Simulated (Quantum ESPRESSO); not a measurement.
**How BeS (F-43m) screens a charge (Quantum ESPRESSO)**

Aim: the relaxed cell of BeS (F-43m) and its electronic and static dielectric tensors, which screen a charged defect from its periodic copies.

Program: Quantum ESPRESSO 7.5. Level of theory: Quantum ESPRESSO plane-wave DFT, PBEsol, GBRV 1.5 PBEsol potentials. Results are calculated unless marked as measured.

### 1. Starting point

The structure is cubic, space group F-43m (No. 216). Conventional cell: a = 4.870 Å, b = 4.870 Å, c = 4.870 Å, α = 90.00°, β = 90.00°, γ = 90.00°. Nearest to Be lie 4 S at 2.11 Å. Nearest to S lie 4 Be at 2.11 Å. Farther neighbours and most contacts between anions are not listed.

### 2. Relaxing cell and atoms

Linear response needs a structure at rest, so cell and atoms are relaxed first, and a last SCF run takes the basis of the final cell.

File pw.in:

```
&CONTROL
  calculation = 'vc-relax'
  prefix = 'pwscf'
  outdir = './tmp'
  pseudo_dir = './pseudo'
  tprnfor = .true.
  tstress = .true.
  disk_io = 'low'
  nstep = 70
  forc_conv_thr = 0.00019
  etot_conv_thr = 0.0001
/
&SYSTEM
  ibrav = 0
  nat = 2
  ntyp = 2
  ecutwfc = 40
  ecutrho = 324
  nbnd = 9
  occupations = 'fixed'
/
&ELECTRONS
  conv_thr = 2d-09
  electron_maxstep = 100
  mixing_beta = 0.5
/
&IONS
  ion_dynamics = 'bfgs'
/
&CELL
  press_conv_thr = 0.3
/
ATOMIC_SPECIES
Be     9.0122 be_pbesol_v1.4.uspp.F.UPF
S     32.0600 s_pbesol_v1.4.uspp.F.UPF
CELL_PARAMETERS angstrom
   0.0000000000    2.4351516000    2.4351516000
   2.4351516000    0.0000000000    2.4351516000
   2.4351516000    2.4351516000    0.0000000000
ATOMIC_POSITIONS crystal
Be     0.0000000000    0.0000000000    0.0000000000
S      0.2500000000    0.2500000000    0.2500000000
K_POINTS automatic
9 9 9 0 0 0
```

The run is started by

```bash
> OMP_NUM_THREADS=1 mpirun -n 8 pw.x -nk 8 -in pw.in > pw.out
```

Log:

```text
[shortened: banners, details of potentials and solvers, and blank lines are left out]
     Message from routine setup:
     using ibrav=0 with symmetry is DISCOURAGED, use correct ibrav instead
     K-points division:     npool     =       8
     G-vector sticks info
     bravais-lattice index     =            0
     lattice parameter (alat)  =       6.5079  a.u.
     unit-cell volume          =     194.8968 (a.u.)^3
     number of atoms/cell      =            2
     number of atomic types    =            2
     number of electrons       =        10.00
     number of Kohn-Sham states=            9
     kinetic-energy cutoff     =      40.0000  Ry
     charge density cutoff     =     324.0000  Ry
     scf convergence threshold =      2.0E-09
     mixing beta               =       0.5000
     number of iterations used =            8  plain     mixing
     energy convergence thresh.=      1.0E-04
     force convergence thresh. =      1.9E-04
     press convergence thresh. =      3.0E-01
     Exchange-correlation= SLA  PW   PSX  PSC
                           (   1   4  10   8   0   0   0)
     nstep                     =           70
     crystal axes: (cart. coord. in units of alat)
               a(1) = (   0.000000   0.707107   0.707107 )
               a(2) = (   0.707107   0.000000   0.707107 )
               a(3) = (   0.707107   0.707107   0.000000 )
     PseudoPot. # 1 for Be read from file:
     be_pbesol_v1.4.uspp.F.UPF
     Pseudo is Ultrasoft, Zval =  4.0
[...]
PseudoPot. # 2 for S  read from file:
     s_pbesol_v1.4.uspp.F.UPF
     Pseudo is Ultrasoft + core correction, Zval =  6.0
[...]
atomic species   valence    mass     pseudopotential
     Be                4.00     9.01220     Be( 1.00)
     S                 6.00    32.06000     S ( 1.00)
     24 Sym. Ops. (no inversion) found
     site n.     atom                  positions (alat units)
         1        Be     tau(   1) = (   0.0000000   0.0000000   0.0000000  )
         2        S      tau(   2) = (   0.3535534   0.3535534   0.3535534  )
     number of k points=    35
                       cart. coord. in units 2pi/alat
        k(    1) = (   0.0000000   0.0000000   0.0000000), wk =   0.0027435
        k(    2) = (   0.0785674   0.0785674  -0.0785674), wk =   0.0219479
[...]
Dense  grid:    19195 G-vectors     FFT dimensions: (  40,  40,  40)
     Smooth grid:     6615 G-vectors     FFT dimensions: (  27,  27,  27)
     starting charge       9.9998, renormalised to      10.0000
     Self-consistent Calculation
     iteration #  1     ecut=    40.00 Ry     beta= 0.50
     total energy              =     -52.27066115 Ry
     estimated scf accuracy    <       0.04054844 Ry
     iteration #  2     ecut=    40.00 Ry     beta= 0.50
[...]
total energy              =     -52.27153477 Ry
     estimated scf accuracy    <          3.1E-09 Ry
     iteration #  8     ecut=    40.00 Ry     beta= 0.50
[...]
k = 0.0000 0.0000 0.0000 (   869 PWs)   bands (ev):
   -92.6632  -8.2998   5.3257   5.3257   5.3257  10.9252  10.9252  10.9252
[...]
k = 0.0786 0.0786-0.0786 (   854 PWs)   bands (ev):
   -92.6629  -8.1603   4.3337   5.1661   5.1661  10.7876  11.2113  11.2113
[...]
[... the bands of further k-points are left out ...]
     highest occupied, lowest unoccupied level (ev):     5.3257    8.3773
!    total energy              =     -52.27153477 Ry
     estimated scf accuracy    <          2.0E-10 Ry
[...]
convergence has been achieved in   8 iterations
     Forces acting on atoms (cartesian axes, Ry/au):
     atom    1 type  1   force =    -0.00000000    0.00000000   -0.00000000
     atom    2 type  2   force =     0.00000000   -0.00000000    0.00000000
     Total force =     0.000000     Total SCF correction =     0.000000
          total   stress  (Ry/bohr**3)                   (kbar)     P=      -19.59
  -0.00013314   0.00000000   0.00000000          -19.59        0.00        0.00
   0.00000000  -0.00013314  -0.00000000            0.00      -19.59       -0.00
[...]
number of scf cycles    =   1
     number of bfgs steps    =   0
     enthalpy           new  =     -52.2715347729 Ry
     new trust radius        =       0.0092933313 bohr
[...]
new unit-cell volume =    192.95713 a.u.^3 (    28.59330 Ang^3 )
[...]
CELL_PARAMETERS (angstrom)
   0.000000000   2.427046374   2.427046374
   2.427046374  -0.000000000   2.427046374
[...]
ATOMIC_POSITIONS (crystal)
Be               0.0000000000       -0.0000000000        0.0000000000
S                0.2500000000        0.2500000000        0.2500000000
[...]
Self-consistent Calculation
[...]
k = 0.0000 0.0000 0.0000 (   869 PWs)   bands (ev):
[...]
k = 0.0791 0.0791-0.0791 (   854 PWs)   bands (ev):
[...]
[... the bands of further k-points are left out ...]
     highest occupied, lowest unoccupied level (ev):     5.5685    8.5759
!    total energy              =     -52.27180330 Ry
[...]
convergence has been achieved in   6 iterations
     Forces acting on atoms (cartesian axes, Ry/au):
[...]
Total force =     0.000000     Total SCF correction =     0.000000
          total   stress  (Ry/bohr**3)                   (kbar)     P=        0.28
[...]
bfgs converged in   3 scf cycles and   2 bfgs steps
[...]
End of BFGS Geometry Optimization
     Final enthalpy           =     -52.2718032970 Ry
[...]
new unit-cell volume =    190.87595 a.u.^3 (    28.28490 Ang^3 )
[...]
CELL_PARAMETERS (angstrom)
[...]
ATOMIC_POSITIONS (crystal)
[...]
Self-consistent Calculation
[...]
End of self-consistent calculation
          k = 0.0000 0.0000 0.0000 (   869 PWs)   bands (ev):
   -92.3578  -8.1974   5.5685   5.5685   5.5685  11.1586  11.1586  11.1586
    11.3477
          k = 0.0791 0.0791-0.0791 (   833 PWs)   bands (ev):
   -92.3573  -8.0540   4.5567   5.4034   5.4034  11.0811  11.4526  11.4526
    12.4448
     [... the bands of further k-points are left out ...]
     highest occupied, lowest unoccupied level (ev):     5.5685    8.5759
!    total energy              =     -52.27176019 Ry
[...]
The total energy is the sum of the following terms:
     one-electron contribution =     -16.51413501 Ry
     hartree contribution      =       7.90245660 Ry
     xc contribution           =     -13.36341084 Ry
     ewald contribution        =     -30.29667095 Ry
     convergence has been achieved in  10 iterations
     Forces acting on atoms (cartesian axes, Ry/au):
     atom    1 type  1   force =    -0.00000000    0.00000000    0.00000000
     atom    2 type  2   force =     0.00000000   -0.00000000   -0.00000000
     Total force =     0.000000     Total SCF correction =     0.000000
          total   stress  (Ry/bohr**3)                   (kbar)     P=       -0.03
  -0.00000022   0.00000000   0.00000000           -0.03        0.00        0.00
   0.00000000  -0.00000022  -0.00000000            0.00       -0.03       -0.00
[...]
JOB DONE.
```

The job ended after 5.2 s (8 MPI ranks of Arm Neoverse V2, shared host; peak memory 0.52 GiB).

The volume goes from 28.88 to 28.28 Å³, a change of -2.1 %.

### 3. Response to a field and to displacements

After an SCF run on the relaxed cell, ph.x solves the response to a uniform field (electronic tensor, Born charges) and to each displacement at the zone centre; dynmat.x imposes the sum rule and adds the polar modes' share, which gives the static tensor.

File pw.in:

```
&CONTROL
  calculation = 'scf'
  prefix = 'pwscf'
  outdir = './tmp'
  pseudo_dir = './pseudo'
  tprnfor = .true.
  disk_io = 'low'
/
&SYSTEM
  ibrav = 0
  nat = 2
  ntyp = 2
  ecutwfc = 40
  ecutrho = 324
  nbnd = 9
  occupations = 'fixed'
/
&ELECTRONS
  conv_thr = 2d-09
  electron_maxstep = 100
  mixing_beta = 0.5
/
ATOMIC_SPECIES
Be     9.0122 be_pbesol_v1.4.uspp.F.UPF
S     32.0600 s_pbesol_v1.4.uspp.F.UPF
CELL_PARAMETERS angstrom
   0.0000000000    2.4182868612    2.4182868612
   2.4182868612    0.0000000000    2.4182868612
   2.4182868612    2.4182868612    0.0000000000
ATOMIC_POSITIONS crystal
Be     0.0000000000    0.0000000000    0.0000000000
S      0.2500000000    0.2500000000    0.2500000000
K_POINTS automatic
8 8 8 0 0 0
```

File ph.in:

```
dielectric tensors
&INPUTPH
  prefix = 'pwscf'
  outdir = './tmp'
  tr2_ph = 1d-15
  epsil = .true.
  trans = .true.
  fildyn = 'dyn'
  alpha_mix(1) = 0.5
/
0.0 0.0 0.0
```

File dynmat.in:

```
&INPUT
  fildyn = 'dyn'
  asr = 'crystal'
  lperm = .true.
/
```

The run is started by

```bash
> OMP_NUM_THREADS=1 mpirun -n 8 pw.x -nk 8 -in pw.in > pw.out
> OMP_NUM_THREADS=1 mpirun -n 8 ph.x -nk 8 -in ph.in > ph.out
> OMP_NUM_THREADS=1 dynmat.x -in dynmat.in > dynmat.out
```

Log:

```text
[shortened: banners, details of potentials and solvers, and blank lines are left out]
[banner, memory and clock lines left out]
     ./tmp/pwscf.save/
     IMPORTANT: XC functional enforced from input :
     Exchange-correlation= PBESOL
                           (   1   4  10   8   0   0   0)
     Any further DFT definition will be discarded
     Please, verify this is what you really want
     G-vector sticks info
     Number and degeneracy of irreps per q-point
       N         xq(1)         xq(2)         xq(3)   N irreps
       1   0.000000000   0.000000000   0.000000000       2
        3   3
     Calculation of q =    0.0000000   0.0000000   0.0000000
     dielectric tensors
     bravais-lattice index     =            0
     lattice parameter (alat)  =       6.4628  a.u.
     unit-cell volume          =     190.8754 (a.u.)^3
     number of atoms/cell      =            2
     number of atomic types    =            2
     kinetic-energy cut-off    =      40.0000  Ry
     charge density cut-off    =     324.0000  Ry
     convergence threshold     =      1.0E-15
     beta                      =       0.5000
     number of iterations used =            4
     Exchange-correlation= PBESOL
                           (   1   4  10   8   0   0   0)
     crystal axes: (cart. coord. in units of alat)
               a(1) = (  0.0000  0.7071  0.7071 )
               a(2) = (  0.7071  0.0000  0.7071 )
               a(3) = (  0.7071  0.7071  0.0000 )
     Atoms inside the unit cell:
     site n.  atom      mass           positions (alat units)
        1  Be      9.0122   tau(    1) = (    0.00000    0.00000    0.00000  )
        2  S      32.0600   tau(    2) = (    0.35355    0.35355    0.35355  )
     Computing dynamical matrix for
                    q = (   0.0000000   0.0000000   0.0000000 )
     25 Sym.Ops. (with q -> -q+G )
     G cutoff =  342.7904  (  18883 G-vectors)     FFT grid: ( 40, 40, 40)
     G cutoff =  169.2792  (   6423 G-vectors)  smooth grid: ( 25, 25, 25)
     number of k points=    29
                       cart. coord. in units 2pi/alat
        k(    1) = (   0.0000000   0.0000000   0.0000000), wk =   0.0039062
        k(    2) = (   0.0883883   0.0883883  -0.0883883), wk =   0.0312500
[...]
PseudoPot. # 1 for Be read from file:
     be_pbesol_v1.4.uspp.F.UPF
     Pseudo is Ultrasoft, Zval =  4.0
[...]
PseudoPot. # 2 for S  read from file:
     s_pbesol_v1.4.uspp.F.UPF
     Pseudo is Ultrasoft + core correction, Zval =  6.0
[...]
Mode symmetry, T_d (-43m)  point group:
     Electric field:
     Dielectric constant
     Born effective charges as d Force / d E
     Atomic displacements:
     There are    2 irreducible representations
     Representation     1      3 modes -  To be done
     Representation     2      3 modes -  To be done
     Alpha used in Ewald sum =   2.8000
     Electric Fields Calculation
      thresh= 1.000E-02 alpha_mix =  0.500 |ddv_scf|^2 =  1.783E-07
      thresh= 4.222E-05 alpha_mix =  0.500 |ddv_scf|^2 =  3.845E-09
      thresh= 6.201E-06 alpha_mix =  0.500 |ddv_scf|^2 =  4.556E-10
      thresh= 2.134E-06 alpha_mix =  0.500 |ddv_scf|^2 =  1.507E-12
      thresh= 1.228E-07 alpha_mix =  0.500 |ddv_scf|^2 =  2.604E-14
      thresh= 1.614E-08 alpha_mix =  0.500 |ddv_scf|^2 =  8.939E-16
     End of electric fields calculation
          Dielectric constant in cartesian axis
          (       5.416070671       0.000000000       0.000000000 )
          (       0.000000000       5.416070671       0.000000000 )
          (       0.000000000       0.000000000       5.416070671 )
          Effective charges (d Force / dE) in cartesian axis without acoustic sum rule applied (asr)
           atom    1  Be    Mean Z*:        1.62396
      Ex  (        1.62396       -0.00000       -0.00000 )
      Ey  (       -0.00000        1.62396       -0.00000 )
      Ez  (       -0.00000       -0.00000        1.62396 )
           atom    2  S     Mean Z*:       -1.58881
      Ex  (       -1.58881        0.00000        0.00000 )
      Ey  (        0.00000       -1.58881        0.00000 )
      Ez  (        0.00000       -0.00000       -1.58881 )
          Effective charges Sum: Mean:        0.03515
              0.03515        0.00000        0.00000
              0.00000        0.03515       -0.00000
[...]
Effective charges (d Force / dE) in cartesian axis with asr applied:
           atom    1  Be    Mean Z*:        1.60639
      E*x (        1.60639       -0.00000       -0.00000 )
      E*y (       -0.00000        1.60639       -0.00000 )
      E*z (       -0.00000       -0.00000        1.60639 )
           atom    2  S     Mean Z*:       -1.60639
      E*x (       -1.60639        0.00000        0.00000 )
      E*y (        0.00000       -1.60639        0.00000 )
      E*z (        0.00000        0.00000       -1.60639 )
     Representation #   1 modes #   1   2   3
     Self-consistent Calculation
[...]
Self-consistent Calculation
      thresh= 1.000E-02 alpha_mix =  0.500 |ddv_scf|^2 =  2.161E-07
      thresh= 4.649E-05 alpha_mix =  0.500 |ddv_scf|^2 =  3.006E-08
      thresh= 1.734E-05 alpha_mix =  0.500 |ddv_scf|^2 =  6.113E-10
      thresh= 2.472E-06 alpha_mix =  0.500 |ddv_scf|^2 =  2.309E-11
      thresh= 4.805E-07 alpha_mix =  0.500 |ddv_scf|^2 =  4.223E-13
      thresh= 6.498E-08 alpha_mix =  0.500 |ddv_scf|^2 =  3.167E-15
      thresh= 5.627E-09 alpha_mix =  0.500 |ddv_scf|^2 =  4.313E-16
     End of self-consistent calculation
     Convergence has been achieved
     Number of q in the star =    1
     List of q in the star:
          1   0.000000000   0.000000000   0.000000000
          Dielectric constant in cartesian axis
          (       5.416070671       0.000000000       0.000000000 )
          (       0.000000000       5.416070671       0.000000000 )
          (       0.000000000       0.000000000       5.416070671 )
          Effective charges (d Force / dE) in cartesian axis without acoustic sum rule applied (asr)
           atom    1  Be    Mean Z*:        1.62396
      Ex  (        1.62396       -0.00000       -0.00000 )
      Ey  (       -0.00000        1.62396       -0.00000 )
      Ez  (       -0.00000       -0.00000        1.62396 )
           atom    2  S     Mean Z*:       -1.58881
      Ex  (       -1.58881        0.00000        0.00000 )
      Ey  (        0.00000       -1.58881        0.00000 )
      Ez  (        0.00000       -0.00000       -1.58881 )
          Effective charges Sum: Mean:        0.03515
              0.03515        0.00000        0.00000
              0.00000        0.03515       -0.00000
[...]
Effective charges (d Force / dE) in cartesian axis with asr applied:
           atom    1  Be    Mean Z*:        1.60639
      E*x (        1.60639       -0.00000       -0.00000 )
      E*y (       -0.00000        1.60639       -0.00000 )
      E*z (       -0.00000       -0.00000        1.60639 )
           atom    2  S     Mean Z*:       -1.60639
      E*x (       -1.60639        0.00000        0.00000 )
      E*y (        0.00000       -1.60639        0.00000 )
      E*z (        0.00000        0.00000       -1.60639 )
     Diagonalizing the dynamical matrix
     q = (    0.000000000   0.000000000   0.000000000 )
 **************************************************************************
     freq (    1) =      -0.895253 [THz] =     -29.862439 [cm-1]
     freq (    2) =      -0.895253 [THz] =     -29.862439 [cm-1]
     freq (    3) =      -0.895253 [THz] =     -29.862439 [cm-1]
     freq (    4) =      17.288009 [THz] =     576.665920 [cm-1]
     freq (    5) =      17.288009 [THz] =     576.665920 [cm-1]
     freq (    6) =      17.288009 [THz] =     576.665920 [cm-1]
 **************************************************************************
     Mode symmetry, T_d (-43m)  point group:
     freq (   1-   3) =        -29.9  [cm-1]   --> T_2  G_15 P_4   I+R
     freq (   4-   6) =        576.7  [cm-1]   --> T_2  G_15 P_4   I+R
     INITIALIZATION:
     DIELECTRIC CONSTANT AND EFFECTIVE CHARGES:
     DYNAMICAL MATRIX:
      Additional routines
```

Run time: 19 s. Hardware: 8 MPI ranks; peak memory 0.63 GiB; 2.4 min of CPU time.

dynmat.x ends with

```
# mode   [cm-1]    [THz]      IR
    1      0.00    0.0000    0.0000
    2      0.00    0.0000    0.0000
    3      0.00    0.0000    0.0000
    4    577.79   17.3216    8.4630
    5    577.79   17.3216    8.4630
    6    577.79   17.3216    8.4630

Electronic dielectric permittivity tensor (relative, adimensional)
         5.416071    0.000000    0.000000
         0.000000    5.416071    0.000000
         0.000000    0.000000    5.416071

 ... with zone-center polar mode contributions
         7.327619    0.000000    0.000000
         0.000000    7.327619   -0.000000
         0.000000   -0.000000    7.327619
```

Electronic dielectric tensor:

```
5.42 0.00 0.00
0.00 5.42 0.00
0.00 0.00 5.42
```

Static dielectric tensor:

```
7.33 0.00 0.00
0.00 7.33 0.00
0.00 0.00 7.33
```

Optical modes at the zone centre without the long-range field (cm⁻¹): 578, 578, 578.

### 4. Outcome

| Quantity | Value |
| --- | --- |
| electronic dielectric constant, mean | 5.42 |
| static dielectric constant, mean | 7.33 |
| lowest optical mode | 578 cm⁻¹ |
| highest optical mode without the long-range field | 578 cm⁻¹ |

The electrons alone screen by 5.42 on average and the ions raise this to 7.33, so the ions give 26 % of the static constant. All optical modes are real, so the cell is stable against zone-centre distortions; other wavevectors weren't tested. Before the sum rule the lowest modes stood at -30 cm⁻¹, a measure of the numerical error of soft modes. A semilocal functional tends to give too large an electronic constant, the mesh wasn't converged for it, and all is harmonic and at 0 K.

[Logs are printed without paths, hosts, clocks, repeated set-up lines and the standing remarks that a program may print on its own settings, such as how far it seeks lower states.]

[Hosts, paths, dates, database ids (printed as entryN), source tags and the programs' standing remarks are cut or masked in the printed files.]
